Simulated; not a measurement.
**Optical spectrum of CdS (Greenockite), level by level**

Aim: to see which settings the spectrum of CdS (Greenockite) depends on, and what each costs. The cell comes from an older database entry, whose edges can differ from later determinations, mostly by under a per cent.

Program: an electronic-structure code. Level of theory: DFT, PBE, plane-wave PAW, default files, scalar-relativistic, independent-particle optical response without local fields. Results are calculated unless marked as measured.

The database entry behind the starting cell differs from later determinations by our own check (about 0.35 % long), so it need not match the best structure at ambient conditions.

In doubt: masses and optical values from hybrid runs of this build are listed as unsure, which bears on optical spectra.

## Step 1: Starting point

The structure is hexagonal, space group P6_3mc (No. 186). The conventional cell has a = 4.150 Å, b = 4.150 Å, c = 6.737 Å, α = 90.00°, β = 90.00°, γ = 120.00°. Cd has 4 S at 2.53 to 2.54 Å nearest. S has 4 Cd at 2.53 to 2.54 Å nearest. Farther neighbours and most contacts between anions are not listed.

## Step 2: Spectrum

With the density converged, the vertical transitions are summed over the zone.

File input.yaml:

```yaml
crystal:
  lattice:
    - [4.15, 0.0, 0.0]
    - [-2.075, 3.5940054257, 0.0]
    - [0.0, 0.0, 6.737]
  atoms:
    - { symbol: Cd, position: [0.6666666667, 0.3333333333, 0.5] }
    - { symbol: Cd, position: [0.3333333333, 0.6666666667, 0.0] }
    - { symbol: S, position: [0.6666666667, 0.3333333333, 0.875] }
    - { symbol: S, position: [0.3333333333, 0.6666666667, 0.375] }
kpoints:
  mp_grid: { grid: [6, 6, 4] }
scf:
  occupations: { method: fixed }
hamiltonian:
  xc: pbe
  pseudopotentials: { kind: paw }
output:
  optics:
    e_range: [0, 20]
    de: 0.05
    sigma: 0.1
    nscf_kmesh: { grid: [9, 9, 4] }
    bands: { spectra_wanted_up_to: 20 }
```

The run is started by

```sh
dft run input.yaml --threads 4 --pin off --max-ram 8192MiB --backend cpu --events-out ev --progress --plain --runs-dir out
```

Numbers of over 12 decimals in the logs are rounded to 6 here.

The program printed:

```text
[...]
Crystal: 4 atoms, lattice volume = 100.483 Å³
Basis set: ecut = 420 eV, 1973 PW (Γ)
Bands: 32, of which v1, the nominal top of the filled ones, is band 26 counted from 1 (25 counted from 0)
[...]
Space group: P63mc (ITA 186), of the structure as read, at distance tolerance 4.6e-5 Å
k-points: 21 of 144 (time reversal used)
[...]
preconditioner: auto → Resta (q_TF=auto, 2.445 Å⁻¹)  ε∞=4.7  [insulator: Δε(μ)=1.190 eV  Ē_g=11.628 eV  n_scr=22 (ndim 8)  ℏωp=22.2 eV  f_vac=0.131  ε∞_Penn≈4.7]
[...]
SCF 1 converged in 9 iterations: F = -18315.636369 eV  dr2 = 1.70e-12
[...]
SCF converged after 9 iterations
Free energy (F): -18315.636369 eV
[...]
Fermi energy:    6.732522 eV
[...]
(head of the table of spectra)
# eps_inf(xx yy zz) = 6.375373 6.375373 6.439407
# eps_inf_bands = all
# eps_inf_summed_bands(xx yy zz) = 6.282667 6.282667 6.346978
# eps_inf_completed(xx yy zz) = 6.375373 6.375373 6.439407
# k_sum = mesh_cells
# eps2_relative_error = 0.0004
# eps_inf_relative_error = 0.0037
# f_sum_n_eff(xx yy zz) = 26.015377 26.015377 26.050224 of n_electrons = 52.000000
# f_sum_n_eff_momentum_only(xx yy zz) = 22.341604 22.341604 22.339017
# n_bands = 74
# n_bands_set_by = photon_energy
# valid_up_to_ev = 30.772295
# evaluated_top_ev = 135.600000
# all_electron_strengths = true
# band_completion = completed
# lanczos_steps = 7
# wanted_up_to_ev = 20.000000
# change_inside_cells = 0.0006 (estimated)
```

Wall time 2.1 min (4 threads of Arm Neoverse N1, shared host); peak memory 1.3 GiB.

This step gave:

* electronic dielectric constant ε∞, mean over x, y and z (by symmetry where fewer were run): 6.397
* absorption onset, first axis (α over 10⁴ cm⁻¹, or the direct gap if that lies higher): 1.235 eV
* main peak of Im epsilon, first axis: 6.691 eV
* photocurrent from vertical transitions in a film 500 nm thick on a perfect mirror (two passes), AM1.5G, no front reflection, all carriers collected: 37.86 mA/cm²
* least direct gap on the mesh: 1.196 eV
* bands summed: 74
* spectra valid up to: 30.77 eV
* program's estimate of the k-sum error in Im epsilon: 0.04 %
* electrons in the f-sum: 26.02

The Im ε has structure finer than the step of the table below, so its rows give means over 0.5 eV, whole bins alone (the curve runs from 0 to 20 eV). Peaks (eV: height): E ∥ x or y 5.70: 7.53, 6.70: 10.00, 7.75: 8.39; E ∥ z 4.45: 9.22, 6.70: 10.5, 7.80: 8.60.

Im ε against photon energy; means over each step:

| photon energy (eV) | E ∥ x or y | E ∥ z |
| --- | --- | --- |
| 0.5 | 0 | 0 |
| 1.0 | 0.0703 | 0.0380 |
| 1.5 | 1.07 | 1.05 |
| 2.0 | 1.45 | 1.56 |
| 2.5 | 1.63 | 1.78 |
| 3.0 | 1.92 | 2.03 |
| 3.5 | 3.18 | 2.51 |
| 4.0 | 4.82 | 4.08 |
| 4.5 | 6.32 | 8.59 |
| 5.0 | 6.17 | 7.77 |
| 5.5 | 6.60 | 5.66 |
| 6.0 | 5.64 | 4.45 |
| 6.5 | 8.61 | 8.90 |
| 7.0 | 7.02 | 7.08 |
| 7.5 | 7.46 | 6.70 |
| 8.0 | 6.35 | 6.89 |
| 8.5 | 3.36 | 3.42 |
| 9.0 | 2.86 | 2.58 |
| 9.5 | 2.23 | 2.29 |
| 10.0 | 1.87 | 2.17 |
| 10.5 | 1.65 | 1.71 |
| 11.0 | 1.77 | 1.54 |
| 11.5 | 1.43 | 1.45 |
| 12.0 | 1.02 | 0.997 |
| 12.5 | 0.953 | 0.874 |
| 13.0 | 1.03 | 1.07 |
| 13.5 | 0.813 | 0.877 |
| 14.0 | 1.07 | 1.09 |
| 14.5 | 0.921 | 0.959 |
| 15.0 | 0.740 | 0.726 |
| 15.5 | 0.661 | 0.672 |
| 16.0 | 0.652 | 0.619 |
| 16.5 | 0.500 | 0.477 |
| 17.0 | 0.487 | 0.465 |
| 17.5 | 0.544 | 0.489 |
| 18.0 | 0.399 | 0.337 |
| 18.5 | 0.371 | 0.348 |
| 19.0 | 0.550 | 0.534 |
| 19.5 | 0.601 | 0.647 |

## Step 3: Base functional on a coarse mesh, 5×5×3

To tell the functional's effect from that of the sum over k, the base functional is repeated as a sum at the points of a coarse mesh.

input.yaml, the sections that differ from step 2:

```yaml
kpoints:
  mp_grid: { grid: [4, 4, 2] }
scf:
  occupations: { method: fixed }
  n_extra_bands: 16
output:
  optics:
    e_range: [0, 12]
    de: 0.05
    sigma: 0.2
    nscf_kmesh: { grid: [5, 5, 3] }
    kdotp_interpolation: "off"
    bands: scf
# crystal, hamiltonian: as in step 2
```

The program printed:

```text
[...]
Crystal: 4 atoms, lattice volume = 100.483 Å³
Basis set: ecut = 420 eV, 1973 PW (Γ)
Bands: 42, of which v1, the nominal top of the filled ones, is band 26 counted from 1 (25 counted from 0)
[...]
k-points: 8 of 32
[...]
SCF 1 converged in 9 iterations: F = -18315.604245 eV  dr2 = 1.65e-12
[...]
SCF converged after 9 iterations
Free energy (F): -18315.604245 eV
[...]
Fermi energy:    6.743402 eV
[...]
(head of the table of spectra)
# eps_inf(xx yy zz) = 7.700027 7.700027 7.509049
# eps_inf_bands = summed_by_request
# eps_inf_summed_bands(xx yy zz) = 7.700027 7.700027 7.509049
# k_sum = mesh_points (output.optics.kdotp_interpolation: off)
# eps_inf_relative_error = 0.2957
# f_sum_n_eff(xx yy zz) = 17.742901 17.742901 17.631820 of n_electrons = 52.000000
# f_sum_n_eff_momentum_only(xx yy zz) = 17.034934 17.034934 16.904266
# n_bands = 42
# valid_up_to_ev = 13.211078
# evaluated_top_ev = 117.250000
# all_electron_strengths = true
```

Wall time 4.2 s (4 threads); peak memory 0.36 GiB; 13 s of CPU time.

This step gave:

```
electronic dielectric constant ε∞, mean over x, y and z (by symmetry where fewer were run) : 7.636
least direct gap on the mesh                                                               : 1.190 eV
bands summed                                                                               : 42
spectra valid up to                                                                        : 13.21 eV
electrons in the f-sum                                                                     : 17.74
```

The sum runs over mesh points 0.35 Å⁻¹ apart with no interpolation, so peaks are partly noise of the mesh, and static values can be far off.

The runs together, line E ∥ x or y. Table of Im ε, E ∥ x or y by photon energy; read off at these points:

| photon energy (eV) | base run | base functional on a coarse mesh, 5×5×3 |
| --- | --- | --- |
| 0.0 | 0 | 0 |
| 1.0 | 9.3e-4 | 3.61 |
| 1.2 | 0.286 | 8.93 |
| 2.0 | 1.46 | 2.5e-4 |
| 3.0 | 1.90 | 2.13 |
| 4.0 | 4.50 | 3.28 |
| 4.3 | 6.94 | 8.37 |
| 5.0 | 6.17 | 8.52 |
| 5.7 | 7.53 | 7.48 |
| 6.0 | 4.77 | 3.52 |
| 6.7 | 10.00 | 7.45 |
| 7.0 | 6.11 | 7.74 |
| 7.8 | 8.15 | 5.46 |
| 8.0 | 6.13 | 6.49 |
| 9.0 | 2.84 | 3.01 |
| 10.0 | 1.86 | 1.77 |
| 11.0 | 1.80 | 2.07 |
| 12.0 | 0.991 | 1.04 |
| 13.0 | 1.05 | - |
| 14.0 | 1.12 | - |
| 15.0 | 0.728 | - |
| 16.0 | 0.644 | - |
| 17.0 | 0.482 | - |
| 18.0 | 0.397 | - |
| 19.0 | 0.554 | - |
| 20.0 | 0.475 | - |

ε∞ goes from 6.40 to 7.64 and the least direct gap goes from 1.20 to 1.19 eV, in 3.4 % of the base run's time. The lines are 0.2 eV wide here and 0.1 eV there, which moves peaks by itself. This run lacks the estimate for the higher bands; the summed bands alone gave 6.30 in the other.

## Step 4: Hybrid HSE06

A hybrid functional mixes in exact exchange, which opens the gap towards quasiparticle values at a higher cost.

This step: DFT, HSE06, plane-wave PAW, default files, scalar-relativistic, independent-particle optical response without local fields.

Edit input.yaml of step 3 so:

```diff
@@ -16,3 +16,3 @@
 hamiltonian:
-  xc: pbe
+  xc: hse06
   pseudopotentials: { kind: paw }
@@ -24,3 +24,2 @@
     nscf_kmesh: { grid: [5, 5, 3] }
-    kdotp_interpolation: "off"
     bands: scf
```

The program printed:

```text
[...]
Crystal: 4 atoms, lattice volume = 100.483 Å³
Basis set: ecut = 420 eV, 1973 PW (Γ)
Bands: 42, of which v1, the nominal top of the filled ones, is band 26 counted from 1 (25 counted from 0)
[...]
k-points: 8 of 32
[...]
SCF 3 converged in 8 iterations: F = -18324.369565 eV  dr2 = 6.79e-13
[...]
SCF 4 converged in 3 iterations: F = -18324.369565 eV  dr2 = 7.44e-12
[...]
Free energy (F): -18324.369565 eV
[...]
Fermi energy:    6.090701 eV
[...]
(head of the table of spectra)
# eps_inf(xx yy zz) = 4.968475 4.968475 4.927942
# eps_inf_bands = summed_by_request
# eps_inf_summed_bands(xx yy zz) = 4.968475 4.968475 4.927942
# k_sum = mesh_points (a hybrid's exchange is known at the k-points alone)
# f_sum_n_eff(xx yy zz) = 19.593337 19.593337 19.554945 of n_electrons = 52.000000
# f_sum_n_eff_momentum_only(xx yy zz) = 14.725886 14.725886 14.654038
# n_bands = 42
# valid_up_to_ev = 10.923149
# loss_band_truncation_warned_of = loss_summed_bands_xx loss_summed_bands_yy loss_summed_bands_zz
# evaluated_top_ev = 123.800000
# all_electron_strengths = true
```

Wall time 6.2 min (4 threads); peak memory 1.1 GiB.

This step gave:

| Property | Result |
| --- | --- |
| electronic dielectric constant ε∞, mean over x, y and z (by symmetry where fewer were run) | 4.955 |
| least direct gap on the mesh | 2.229 eV |
| spectra valid up to | 10.92 eV |
| electrons in the f-sum | 19.59 |

The sum runs over mesh points 0.35 Å⁻¹ apart with no interpolation, so peaks are partly noise of the mesh and static values carry its error.

The runs together, line E ∥ x or y. The Im ε, E ∥ x or y by photon energy; read off at these points:

| photon energy (eV) | yardstick | hybrid HSE06 |
| --- | --- | --- |
| 0.50 | 6.0e-5 | 0 |
| 1.00 | 3.61 | 0 |
| 1.20 | 8.93 | 0 |
| 1.50 | 0.816 | 0 |
| 2.00 | 2.5e-4 | 0.913 |
| 2.50 | 2.60 | 0.533 |
| 3.00 | 2.13 | 4.8e-5 |
| 3.50 | 5.47 | 1.34 |
| 4.00 | 3.28 | 2.25 |
| 4.25 | 8.75 | 0.212 |
| 4.50 | 3.25 | 2.18 |
| 4.90 | 9.93 | 4.23 |
| 5.00 | 8.52 | 2.84 |
| 5.50 | 8.73 | 5.60 |
| 6.00 | 3.52 | 6.97 |
| 6.15 | 5.28 | 8.51 |
| 6.50 | 6.69 | 5.07 |
| 6.85 | 8.37 | 6.99 |
| 7.00 | 7.74 | 5.23 |
| 7.50 | 7.07 | 4.85 |
| 8.00 | 6.49 | 7.41 |
| 8.50 | 4.43 | 7.73 |
| 9.00 | 3.01 | 5.67 |
| 9.50 | 1.66 | 5.29 |
| 10.00 | 1.77 | 4.13 |
| 10.50 | 1.63 | 1.88 |
| 11.00 | 2.07 | - |
| 11.50 | 1.11 | - |
| 12.00 | 1.04 | - |

Against “base functional on a coarse mesh, 5×5×3”: ε∞ goes from 7.64 to 4.95 and the least direct gap goes from 1.19 to 2.23 eV, at 88 times that run's time.

## Step 5: Functional LDA

Another local or semilocal functional on the same cell shows how much of the result is the choice of functional.

This step: DFT, LDA, plane-wave PAW, default files, scalar-relativistic, independent-particle optical response without local fields.

Edit input.yaml of step 4 so:

```diff
@@ -11,8 +11,7 @@
 kpoints:
-  mp_grid: { grid: [4, 4, 2] }
+  mp_grid: { grid: [6, 6, 4] }
 scf:
   occupations: { method: fixed }
-  n_extra_bands: 16
 hamiltonian:
-  xc: hse06
+  xc: lda
   pseudopotentials: { kind: paw }
@@ -20,6 +19,6 @@
   optics:
-    e_range: [0, 12]
+    e_range: [0, 20]
     de: 0.05
-    sigma: 0.2
-    nscf_kmesh: { grid: [5, 5, 3] }
-    bands: scf
+    sigma: 0.1
+    nscf_kmesh: { grid: [9, 9, 4] }
+    bands: { spectra_wanted_up_to: 20 }
```

The program printed:

```text
[...]
Crystal: 4 atoms, lattice volume = 100.483 Å³
Basis set: ecut = 420 eV, 1973 PW (Γ)
Bands: 32, of which v1, the nominal top of the filled ones, is band 26 counted from 1 (25 counted from 0)
[...]
k-points: 21 of 144 (time reversal used)
[...]
SCF 1 converged in 10 iterations: F = -17977.238186 eV  dr2 = 1.36e-12
[...]
SCF converged after 10 iterations
Free energy (F): -17977.238186 eV
[...]
Fermi energy:    6.451159 eV
[...]
(head of the table of spectra)
# eps_inf(xx yy zz) = 7.025814 7.025814 7.075660
# eps_inf_bands = all
# eps_inf_summed_bands(xx yy zz) = 6.935062 6.935062 6.985162
# eps_inf_completed(xx yy zz) = 7.025814 7.025814 7.075660
# k_sum = mesh_cells
# eps2_relative_error = 0.0004
# eps_inf_relative_error = 0.0037
# f_sum_n_eff(xx yy zz) = 26.327238 26.327238 26.357336 of n_electrons = 52.000000
# f_sum_n_eff_momentum_only(xx yy zz) = 22.580207 22.580207 22.581346
# n_bands = 75
# n_bands_set_by = photon_energy
# valid_up_to_ev = 31.132875
# evaluated_top_ev = 135.200000
# all_electron_strengths = true
# band_completion = completed
# lanczos_steps = 7
# wanted_up_to_ev = 20.000000
# change_inside_cells = 0.0006 (estimated)
```

Wall time 2.1 min (4 threads); peak memory 1.3 GiB; 8.2 min of CPU time.

Numbers from this step:

| Quantity | Value |
| --- | --- |
| electronic dielectric constant ε∞, mean over x, y and z (by symmetry where fewer were run) | 7.042 |
| absorption onset, first axis (α over 10⁴ cm⁻¹, or the direct gap if that lies higher) | 0.9608 eV |
| main peak of Im epsilon, first axis | 6.524 eV |
| photocurrent from vertical transitions in a film 500 nm thick on a perfect mirror (two passes), AM1.5G, no front reflection, all carriers collected | 49.21 mA/cm² |
| least direct gap on the mesh | 0.9103 eV |
| bands summed | 75 |
| spectra valid up to | 31.13 eV |
| electrons in the f-sum | 26.33 |

The Im ε, E ∥ x or y has structure finer than the step of the table below, so its rows give means over 0.5 eV, whole bins alone (the curve runs from 0 to 20 eV). Peaks (eV: height): base run 5.70: 7.53, 6.70: 10.00, 7.75: 8.39; functional LDA 4.10: 7.35, 5.50: 7.85, 6.50: 10.3, 7.60: 8.25.

The runs together, line E ∥ x or y. Table of Im ε, E ∥ x or y by photon energy; means over each step:

| photon energy (eV) | base run | functional LDA |
| --- | --- | --- |
| 0.5 | 0 | 3.2e-4 |
| 1.0 | 0.0703 | 0.708 |
| 1.5 | 1.07 | 1.54 |
| 2.0 | 1.45 | 1.72 |
| 2.5 | 1.63 | 1.90 |
| 3.0 | 1.92 | 2.42 |
| 3.5 | 3.18 | 4.23 |
| 4.0 | 4.82 | 6.29 |
| 4.5 | 6.32 | 6.57 |
| 5.0 | 6.17 | 6.24 |
| 5.5 | 6.60 | 6.75 |
| 6.0 | 5.64 | 6.54 |
| 6.5 | 8.61 | 9.18 |
| 7.0 | 7.02 | 6.60 |
| 7.5 | 7.46 | 7.71 |
| 8.0 | 6.35 | 5.19 |
| 8.5 | 3.36 | 3.10 |
| 9.0 | 2.86 | 2.66 |
| 9.5 | 2.23 | 2.06 |
| 10.0 | 1.87 | 1.73 |
| 10.5 | 1.65 | 1.72 |
| 11.0 | 1.77 | 1.69 |
| 11.5 | 1.43 | 1.28 |
| 12.0 | 1.02 | 0.903 |
| 12.5 | 0.953 | 1.05 |
| 13.0 | 1.03 | 0.929 |
| 13.5 | 0.813 | 0.812 |
| 14.0 | 1.07 | 1.13 |
| 14.5 | 0.921 | 0.844 |
| 15.0 | 0.740 | 0.724 |
| 15.5 | 0.661 | 0.633 |
| 16.0 | 0.652 | 0.606 |
| 16.5 | 0.500 | 0.490 |
| 17.0 | 0.487 | 0.539 |
| 17.5 | 0.544 | 0.513 |
| 18.0 | 0.399 | 0.369 |
| 18.5 | 0.371 | 0.404 |
| 19.0 | 0.550 | 0.574 |
| 19.5 | 0.601 | 0.581 |

ε∞ goes from 6.40 to 7.04, the least direct gap goes from 1.20 to 0.910 eV, the onset goes from 1.23 to 0.961 eV and the main peak goes from 6.69 to 6.52 eV, at about the same cost.

## Step 6: Functional r2SCAN

The geometry of step 2 again, with the functional and the cutoff changed.

One rung up from the GGA: a meta-GGA.

This step: DFT, r2SCAN, plane-wave PAW, default files, scalar-relativistic, independent-particle optical response without local fields.

Edit input.yaml of step 5 so:

```diff
@@ -15,3 +15,3 @@
 hamiltonian:
-  xc: lda
+  xc: r2scan
   pseudopotentials: { kind: paw }
```

Total energies of two functionals don't compare. The cutoff isn't typed and follows the default for these files.

The program printed:

```text
[...]
Crystal: 4 atoms, lattice volume = 100.483 Å³
Basis set: ecut = 500 eV, 2539 PW (Γ), exchange–correlation on 128×128×200 points (64 copies of the dense FFT grid, shifted against one another)
Bands: 32, of which v1, the nominal top of the filled ones, is band 26 counted from 1 (25 counted from 0)
[...]
k-points: 21 of 144 (time reversal used)
[...]
SCF 1 converged in 9 iterations: F = -18351.226824 eV  dr2 = 7.83e-12
[...]
SCF converged after 9 iterations
Free energy (F): -18351.226824 eV
[...]
Fermi energy:    6.463622 eV
[...]
(head of the table of spectra)
# eps_inf(xx yy zz) = 5.576325 5.576325 5.632099
# eps_inf_bands = all
# eps_inf_summed_bands(xx yy zz) = 5.487876 5.487876 5.543827
# eps_inf_completed(xx yy zz) = 5.576325 5.576325 5.632099
# k_sum = mesh_cells
# eps2_relative_error = 0.0004
# eps_inf_relative_error = 0.0038
# f_sum_n_eff(xx yy zz) = 27.275105 27.275105 27.295539 of n_electrons = 52.000000
# f_sum_n_eff_momentum_only(xx yy zz) = 21.291951 21.291951 21.289557
# n_bands = 75
# n_bands_set_by = photon_energy
# valid_up_to_ev = 32.579043
# evaluated_top_ev = 139.850000
# all_electron_strengths = true
# band_completion = completed
# lanczos_steps = 7
# wanted_up_to_ev = 20.000000
# change_inside_cells = 0.0005 (estimated)
```

It took 2.7 min on 4 threads; peak memory 1.5 GiB.

This step gave:

| Item | Value |
| --- | --- |
| electronic dielectric constant ε∞, mean over x, y and z (by symmetry where fewer were run) | 5.595 |
| absorption onset, first axis (α over 10⁴ cm⁻¹, or the direct gap if that lies higher) | 1.688 eV |
| main peak of Im epsilon, first axis | 7.162 eV |
| centre of weight of the strongest loss peak in the window | 16.23 eV |
| photocurrent from vertical transitions in a film 500 nm thick on a perfect mirror (two passes), AM1.5G, no front reflection, all carriers collected | 22.35 mA/cm² |
| least direct gap on the mesh | 1.657 eV |
| spectra valid up to | 32.58 eV |
| electrons in the f-sum | 27.28 |

(Continued in part 2 of 2.)

[Logs are printed without paths, hosts, clocks, repeated set-up lines and the standing remarks that a program may print on its own settings, such as how far it seeks lower states.]

[Hosts, paths, dates, database ids (printed as entryN), source tags and the programs' standing remarks are cut or masked in the printed files.]
